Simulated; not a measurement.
# C_Ca (0) in a 80-atom cell of CaZnC2O6 (R-3), part 2 of 2

Aim: the structure, spin and electronic states of C_Ca in CaZnC2O6 (R-3) with charge 0. The model is a cell of 80 host atoms with 1 Ca taken out and 1 C put in.

Plane-wave PAW DFT, PBEsol and r2SCAN; relaxation and single points of a defect supercell.

So far. Step 2 (Relaxation, PBEsol): Among the atoms that came to bonding distance: O29–C71 1.40 Å (from 2.35); O67–C71 1.34 Å (from 2.35).

## Step 3: Single point

Level of this step: plane-wave PAW DFT, PBEsol; single point of a neutral defect supercell on the structure relaxed with PBEsol.

The relaxed structure is kept and the sampling changed to a 2×2×2 shifted mesh. This run also reports how far each state near the gap is spread.

The sampling is now a 2×2×2 shifted mesh.

The input, q0.point/input.yaml:

```yaml
crystal:
  checkpoint: "../q0.relax.run"
  host: checkpoint
basis:
  ecutwfc: 420
  xc_grid: 2
hamiltonian:
  xc: pbesol
kpoints:
  mp_grid: { grid: [2, 2, 2], shift: [0.5, 0.5, 0.5] }
scf:
  occupations: { method: fermi_dirac, width: 0.01 }
  max_iter: 60
output:
  forces: true
  eigenvalues: true
  charged_corrections:
    epsilon: [3.38, 3.38, 2.61]
    static_epsilon: [10.54, 10.54, 8.61]
    defect_position: [0.5, 0.5, 0.5]
  eigenstates: { localisation: true }
  populations: true
  band_densities: [{ bands: [v1, v1] }, { bands: [c1, c1] }]
  write_density: true
  write_potential: true
  volumetric_format: npy
checkpoint:
  read: "../q0.relax.run"
  write: "../q0.point.run"
  compress: false
  write_wavefunctions: false
  write_every: 100000
```

The run is started by

```console
$ dft run input.yaml --threads 4 --pin off --max-ram 7536MiB --backend cpu --events-out ev --progress --plain --runs-dir out
```

Numbers of over 12 decimals in the logs are rounded to 6 here.

The program printed:

```text
[...]
crystal.checkpoint: the structure is that of <dir>, a `relax` run, at its step 19: its result, under pbesol at a charge of 0 e; 80 atoms read, 0 with a starting moment; crystal.structure_sha256 for this input is
[...]
Crystal: 80 atoms, lattice volume = 851.613 Å³
Basis set: ecut = 420 eV, 16631 PW (Γ), exchange–correlation on 162×162×162 points (8 copies of the dense FFT grid, shifted against one another)
Bands: 341, of which v1, the nominal top of the filled ones, is band 261 counted from 1 (260 counted from 0)
Symmetry: 1 space group operations
[...]
k-points: 4 of 8 (time reversal used)
[...]
Stability of the state it starts from, as read at its close in the unpolarized treatment: not read negative (Ritz values of 1 − χ₀K, real part plus size of imaginary part, from 1.0 to 1.3, by its mixing steps under no symmetry)
[...]
iter 1 solved again at ethr=4.75e-7 eV; its pass at ethr=3.10e-3 eV (dr2=2.48e-3 eV) is discarded
[...]
SCF iter   7: F=-69936.988302 eV  HF=-69936.988302 eV  |F-HF|=2.66e-8  |Δ(HF+E_count)|=   7.02e-8  Δρ=2.30e-6  dr2=3.91e-8  ethr=1.92e-11  ⟨swp⟩=14.2  Hψ=10369  notcnv=0
SCF 1 converged in 7 iterations: F = -69936.988302 eV  dr2 = 3.91e-8
[...]
SCF converged after 7 iterations
Free energy (F): -69936.988302 eV
[...]
Internal energy: -69936.988302 eV  (E = F + TS)
E sigma→0 (E₀):  -69936.988302 eV
Fermi energy:    7.579291 eV
[...]
--- Forces (eV/Å), atoms counted from 1 ---
  atom   1  Ca    -0.00101973    -0.00040381    -0.00096608
  atom   2  Zn     0.00750056     0.00154367    -0.01156220
  [... 15 atoms left out ...]
  atom  18  O      0.00709047    -0.02397366     0.01232935
  [... 1 atom left out ...]
  atom  20  O      0.01300924     0.00745070     0.02198760
  [... 2 atoms left out ...]
  atom  23  C      0.02644356    -0.00632080    -0.03119836
  [... 5 atoms left out ...]
  atom  29  O     -0.00899579     0.01964146    -0.01102024
  [... 4 atoms left out ...]
  atom  34  C      0.00513121     0.01313235    -0.00409007
  atom  35  O      0.01852809    -0.01012243    -0.00973257
  [... 12 atoms left out ...]
  atom  48  O      0.01484302    -0.00606568     0.01687620
  [... 7 atoms left out ...]
  atom  56  O     -0.00451109    -0.01580017    -0.01161057
  [... 10 atoms left out ...]
  atom  67  O     -0.04028029     0.00902936     0.03837920
  [... 3 atoms left out ...]
  atom  71  C      0.01646610    -0.01942608    -0.02822228
  [... 9 atoms left out ...]
  max |Σ_I F_I| component: 1.10e-4 eV/Å
--- Band table (eV) ---
[...]
[... further k-points left out ...]
--- Löwdin populations: 80 sites ---
  site symbol       q [e]
     0     Ca      8.2971
     1     Zn     10.5083
  [... 15 atoms left out ...]
    17      O      6.5510
  [... 1 atom left out ...]
    19      O      6.5431
  [... 2 atoms left out ...]
    22      C      3.3256
  [... 5 atoms left out ...]
    28      O      6.2752
  [... 4 atoms left out ...]
    33      C      3.2889
    34      O      6.5572
  [... 12 atoms left out ...]
    47      O      6.5503
  [... 7 atoms left out ...]
    55      O      6.5497
  [... 10 atoms left out ...]
    66      O      6.2037
  [... 3 atoms left out ...]
    70      C      3.7745
  [... 9 atoms left out ...]
  spilling = 0.010432 (of n_electrons = 522.000000)
--- Band densities, each state counted as filled ---
  window                                       electrons  max residual (eV)  cut levels
  bands: [v1, v1]                               2.000000             1.1e-9           0
  bands: [c1, c1]                               2.000000             1.1e-4           0
```

It took 3.4 min on 4 threads of Arm Neoverse N1, shared host; peak memory 5.1 GiB.

In the SCF lines HF is the Harris–Foulkes energy and dr2 the Hartree energy of the density residual, in eV; the loop may stop once dr2 is under the threshold and the program's other checks hold. Hψ counts applications of the Hamiltonian.

Under PBEsol at a 2×2×2 shifted mesh the largest force component on this structure is 0.04 eV/Å.

States next to the filling edge at the first k-point, on the run's own zero (eigenstates.tsv). The participation number counts the atoms that a state is spread over, of 80; bands count from 0.

| spin | band | energy (eV) | occupation | participation | largest share on | share |
| --- | --- | --- | --- | --- | --- | --- |
| both | 255 | 5.046 | 2.00 | 12.2 | O15 | 0.16 |
| both | 256 | 5.287 | 2.00 | 36.5 | O37 | 0.05 |
| both | 257 | 5.370 | 2.00 | 28.7 | O56 | 0.07 |
| both | 258 | 5.459 | 2.00 | 17.5 | O20 | 0.14 |
| both | 259 | 5.513 | 2.00 | 17.4 | O35 | 0.12 |
| both | 260 | 6.295 | 2.00 | 2.9 | C71 | 0.57 |
| both | 261 | 8.815 | 0.00 | 4.6 | C71 | 0.43 |
| both | 262 | 9.458 | 0.00 | 50.0 | C44 | 0.05 |
| both | 263 | 9.684 | 0.00 | 54.4 | Zn22 | 0.05 |
| both | 264 | 9.952 | 0.00 | 9.3 | C23 | 0.26 |
| both | 265 | 10.235 | 0.00 | 39.6 | C44 | 0.06 |

Under PBEsol at the first k-point of a 2×2×2 shifted mesh, the highest filled state is spread over 3 of 80 atoms, and the lowest empty one, 2.52 eV above it, is spread over 5 of 80 atoms.

Valence electrons by atom (Löwdin), nearest atoms first, with the excess over far atoms of the same element, which can also hold differences between inequivalent host sites (the log counts sites from 0):

```csv
atom,distance from the centre (Å),electrons,excess
C71,0.82,3.774,0.468
O67,1.74,6.204,-0.446
O29,2.16,6.275,-0.375
O56,2.47,6.550,-0.100
O48,2.52,6.550,-0.100
O20,2.54,6.543,-0.107
O35,2.55,6.557,-0.093
C34,3.04,3.289,-0.018
```

Smooth density of the highest filled band in the ab plane at fractional z = 0.500, through the centre, with atoms of O and Ca and C within 0.45 Å of it.

Values in units of 1e-1 Å⁻³, 13 rows by 16 columns, each cell a mean:
```
0.0 0.0 0.0 0.1 0.0 0.0 0.0 0.0 0.0 0.0 0.0 0.0 0.0 0.0 0.0 0.0
0.0 0.0 0.0 0.1 0.2 0.0 0.0 0.0 0.0 0.0 0.0 0.0 0.0 0.0 0.0 0.0
0.0 0.0 0.2 0.2 0.0 0.0 0.0 0.0 0.0 0.0 0.0 0.0 0.0 0.0 0.0 0.0
0.0 0.0 0.2 2.0 0.4 0.0 0.0 0.0 0.0 0.0 0.0 0.0 0.0 0.0 0.0 0.0
0.0 0.0 0.0 0.1 2.7 0.9 0.4 0.1 0.0 0.0 0.0 0.0 0.0 0.0 0.0 0.0
0.0 0.0 0.0 0.0 0.1 0.2 4.2 6.6 0.5 0.0 0.0 0.0 0.0 0.0 0.0 0.0
0.0 0.0 0.0 0.0 0.0 0.0 1.1 5.0 2.1 0.2 0.0 0.0 0.0 0.0 0.0 0.0
0.0 0.0 0.0 0.0 0.0 0.0 0.0 0.2 0.4 0.2 0.0 0.1 0.1 0.0 0.0 0.0
0.0 0.0 0.0 0.0 0.0 0.0 0.0 0.0 0.0 0.0 0.0 0.0 0.1 0.1 0.0 0.0
0.0 0.0 0.0 0.0 0.0 0.0 0.0 0.0 0.0 0.0 0.0 0.0 0.0 0.0 0.0 0.0
0.0 0.0 0.0 0.0 0.0 0.0 0.0 0.0 0.0 0.0 0.0 0.0 0.0 0.0 0.0 0.0
0.0 0.0 0.0 0.0 0.0 0.0 0.0 0.0 0.0 0.0 0.0 0.0 0.0 0.0 0.0 0.0
0.0 0.0 0.0 0.0 0.0 0.0 0.0 0.0 0.0 0.0 0.0 0.0 0.0 0.0 0.0 0.0
```
Columns run along a (12.0 Å), rows up along b (12.0 Å). Atoms in or near the plane, at fractional coordinates: O at (0.25, 0.13), Ca at (0.98, 0.01), O at (0.25, 0.38), O at (0.25, 0.67), Ca at (0.00, 0.50), O at (0.23, 0.89), O at (0.75, 0.13), Ca at (0.51, 0.00), O at (0.76, 0.37), O at (0.75, 0.64), C at (0.42, 0.59), O at (0.76, 0.86).

Smooth density of the lowest empty band in the ab plane at fractional z = 0.500, through the centre, with atoms of O and Ca and C within 0.45 Å of it.

Ten steps, logarithmic in the rise over the least value, from '0' (0.00 Å⁻³) to '9' (0.51 Å⁻³), each cell a mean:
```
0001221010000000000000000000000000
0000134333000000000000000000000000
0000012435200000000000000000000000
0000000001101100000000000000000000
0000000000013321000000000000000000
0000000000002332100000000000000000
0000121120121233100000000000000000
0000133452134312110000000000000000
0000123443015873000000000000000000
0000011222012897410000000000000000
0000000110003576321000000000000000
0000000000001344100000000000000000
0000000000000122210000000000000000
0000000000000000110000000000000000
0000000000000000000000000000000000
0000000000000000000000000000000000
0000000000000000000000000000000000
0000000000000000000000000000000000
0000000000000000000000000000000000
0000000000000000000000000000000000
0000000000000000000000000000000000
0000000000000000000000000000000000
0000000000000000000000000000001110
0001100000000000000000000000000111
```
Columns run along a (12.0 Å), rows up along b (12.0 Å). Atoms in or near the plane, at fractional coordinates: O at (0.25, 0.13), Ca at (0.98, 0.01), O at (0.25, 0.38), O at (0.25, 0.67), Ca at (0.00, 0.50), O at (0.23, 0.89), O at (0.75, 0.13), Ca at (0.51, 0.00), O at (0.76, 0.37), O at (0.75, 0.64), C at (0.42, 0.59), O at (0.76, 0.86).

Valence density in the ab plane at fractional z = 0.500, through the centre, with atoms of O and Ca and C within 0.45 Å of it. It is the smooth field of the valence electrons, not physical close to the nuclei.

Ten even steps from '0' (0.0 e/Å³) to '9' (6.7 e/Å³), each cell a mean:
```
7520001100000001487300000000000014
1210003651000000023310012200000000
0000001476200000000000014862000000
0000000024310000000000001586200000
0000000000110000000000000023200000
0000001100000000000000000000000000
0000002562000000000000010000000000
0000001498310110000000134200000000
0000000036532111000000026851000000
0000000001112221000000002573100110
3100000000000122100000000011100256
9510000000000011100000000000000148
7741001100000000000000000000000003
1321002552000000000000013420000000
0000001498300000000000002784100000
0000000036520000000000000266300000
0000000001110000000000000002210000
0000000000000000000000000000000000
0000001000000000000000000000000000
0000013420000000000000122100000000
0000002795100000000000036630000000
0000000267300000000000003762001220
2000000001110024420000000122101476
7300000000000014884100000000000269
```
Columns run along a (12.0 Å), rows up along b (12.0 Å). Atoms in or near the plane, at fractional coordinates: O at (0.25, 0.13), Ca at (0.98, 0.01), O at (0.25, 0.38), O at (0.25, 0.67), Ca at (0.00, 0.50), O at (0.23, 0.89), O at (0.75, 0.13), Ca at (0.51, 0.00), O at (0.76, 0.37), O at (0.75, 0.64), C at (0.42, 0.59), O at (0.76, 0.86).

## Step 4: Levels and charges at this geometry, r2SCAN

r2SCAN on the same structure is run to see how far the result rests on the functional, though not on the errors that semilocal functionals share; the sampling changes too, to one point at (¼, ¼, ¼), so differences hold both changes. This run also reports how far each state near the gap is spread.

The sampling is now one point at (¼, ¼, ¼).

q0.r2scan/input.yaml, as its differences from q0.point/input.yaml of step 3:

```diff
@@ -4,8 +4,8 @@
 basis:
-  ecutwfc: 420
+  ecutwfc: 500
   xc_grid: 2
 hamiltonian:
-  xc: pbesol
+  xc: r2scan
 kpoints:
-  mp_grid: { grid: [2, 2, 2], shift: [0.5, 0.5, 0.5] }
+  mp_grid: { grid: [1, 1, 1], shift: [0.25, 0.25, 0.25] }
 scf:
@@ -27,4 +27,3 @@
 checkpoint:
-  read: "../q0.relax.run"
-  write: "../q0.point.run"
+  write: "../q0.r2scan.run"
   compress: false
```

The program printed:

```text
[...]
Crystal: 80 atoms, lattice volume = 851.613 Å³
Basis set: ecut = 500 eV, 21603 PW (Γ), exchange–correlation on 180×180×180 points (8 copies of the dense FFT grid, shifted against one another)
Bands: 341, of which v1, the nominal top of the filled ones, is band 261 counted from 1 (260 counted from 0)
Symmetry: 1 space group operations
[...]
k-points: 1
[...]
SCF iter   1: F=—  HF=-70949.563452 eV  |F-HF|=—  |Δ(HF+E_count)|=         —  Δρ=1.45e-2  dr2=1.25e0  dr2_τ=8.00e0  ethr=1.77e-3  ⟨swp⟩=6.0  Hψ=1471  notcnv=0  defer=57
[...]
SCF iter  11: F=-70950.690258 eV  HF=-70950.690258 eV  |F-HF|=2.52e-9  |Δ(HF+E_count)|=   1.27e-8  Δρ=1.09e-6  dr2=9.76e-9  dr2_τ=1.05e-9  ethr=1.92e-11  ⟨swp⟩=22.0  Hψ=3054  notcnv=0
SCF 1 converged in 11 iterations: F = -70950.690258 eV  dr2 = 9.76e-9
[...]
SCF converged after 11 iterations
Free energy (F): -70950.690258 eV
[...]
[... 3 atoms left out ...]
  atom  71  C      0.04844813     0.06475712     0.02054606
[...]
max |Σ_I F_I| component: 5.88e-4 eV/Å
--- Band table (eV) ---
[...]
--- Löwdin populations: 80 sites ---
  site symbol       q [e]
     0     Ca      8.2735
     1     Zn     10.4612
[...]
17      O      6.5841
  [... 1 atom left out ...]
    19      O      6.5819
[...]
22      C      3.2679
[...]
28      O      6.3103
[...]
33      C      3.2322
    34      O      6.5981
[...]
47      O      6.5894
  [... 7 atoms left out ...]
    55      O      6.5880
  [... 10 atoms left out ...]
    66      O      6.2400
  [... 3 atoms left out ...]
    70      C      3.7255
  [... 9 atoms left out ...]
  spilling = 0.009866 (of n_electrons = 522.000000)
--- Band densities, each state counted as filled ---
  window                                       electrons  max residual (eV)  cut levels
  bands: [v1, v1]                               2.000000            9.8e-10           0
  bands: [c1, c1]                               2.000000             8.3e-5           0
[key lines of the parts left out:]
Fermi energy:    7.491103 eV
```

The job ended after 89 s (4 threads; peak memory 2.7 GiB).

Under r2SCAN at one point at (¼, ¼, ¼) the largest force component on this structure is 0.41 eV/Å, so it isn't at rest in these settings.

Under r2SCAN at one point at (¼, ¼, ¼), the highest filled state is spread over 3 of 80 atoms, and the lowest empty one, 3.16 eV above it, is spread over 4 of 80 atoms.

Smooth density of the highest filled band in the ab plane at fractional z = 0.500, through the centre, with atoms of O and Ca and C within 0.45 Å of it.

Ten steps, logarithmic in the rise over the least value, from '0' (0.0 Å⁻³) to '9' (1.3 Å⁻³), each cell a mean:
```
0000001100000000000000000000000000
0000000120000000000000000000000000
0000000121000000000000000000000000
0000000012100000000000000000000000
0000111100000000000000000000000000
0000134310000000000000000000000000
0000014761000000000000000000000000
0000001466421111000000000000000000
0000000037743310000000000000000000
0000000003422565300000000000000000
0000000000003799852000000000000000
0000000000001479974200000000000000
0000000000000135665310000000000000
0000000000000001333210001000000000
0000000000000000001110001200000000
0000000000000000000000000110000000
0000000000000000000000000000000000
0000000000000000000000000000000000
0000000000000000000000000000000000
0000000000000000000000000000000000
0000000000000000000000000000000000
0000000000000000000000000000000000
0000000000000000000000000000000000
0000000000000000000000000000000000
```
Columns run along a (12.0 Å), rows up along b (12.0 Å). Atoms in or near the plane, at fractional coordinates: O at (0.25, 0.13), Ca at (0.98, 0.01), O at (0.25, 0.38), O at (0.25, 0.67), Ca at (0.00, 0.50), O at (0.23, 0.89), O at (0.75, 0.13), Ca at (0.51, 0.00), O at (0.76, 0.37), O at (0.75, 0.64), C at (0.42, 0.59), O at (0.76, 0.86).

## Step 5: Summary of results

```json
{
 "charge": "0",
 "total moment": "none, the run has no spin polarisation",
 "energy gained in the first finished relaxation of this state as set up": "5.48 eV, from the randomly displaced start",
 "largest displacement from the ideal sites (PBEsol)": "0.82 Å",
 "neighbours of C71 (PBEsol)": "O 1.34, O 1.40, C 2.42, C 2.46, O 2.50, O 2.79, O 2.84, O 2.84 Å",
 "move of C71 off its site": "0.82 Å",
 "highest filled state at the first k-point (PBEsol, 2×2×2 shifted mesh)": "spread over 3 of 80 atoms",
 "lowest empty state at the first k-point (PBEsol, 2×2×2 shifted mesh)": "2.52 eV above it, spread over 5 of 80 atoms",
 "highest filled state at the first k-point (r2SCAN, one point at (¼, ¼, ¼))": "spread over 3 of 80 atoms",
 "lowest empty state at the first k-point (r2SCAN, one point at (¼, ¼, ¼))": "3.16 eV above it, spread over 4 of 80 atoms"
}
```

In words: At charge 0 the cell relaxes by 5.48 eV from its start (a figure that depends in part on that start) in its first finished relaxation; after the last one (PBEsol) atoms stand up to 0.82 Å from the ideal sites; at the first k-point (PBEsol, 2×2×2 shifted mesh) the highest filled state is spread over 3 of 80 atoms and the lowest empty one lies 2.52 eV above it. The energy fell by 5.482 eV from the randomly displaced start; against the sites as typed, C71 ends farthest off, by 0.82 Å, once the mean shift is taken out. C71 ends 0.82 Å from where it was put, so the defect's name tells the start alone. Limits (PBEsol results): PBEsol makes the gap too small and tends to spread out bound carriers.

[Logs are printed without paths, hosts, clocks, repeated set-up lines and the standing remarks that a program may print on its own settings, such as how far it seeks lower states.]

[Hosts, paths, dates, database ids (printed as entryN), source tags and the programs' standing remarks are cut or masked in the printed files.]

[A defect's name tells the site on which it was built; relaxed atoms can leave that site.]

[For some hosts the program warned that the k-mesh of the response run may be too coarse for force constants and the static dielectric constant; such warnings are not shown here.]
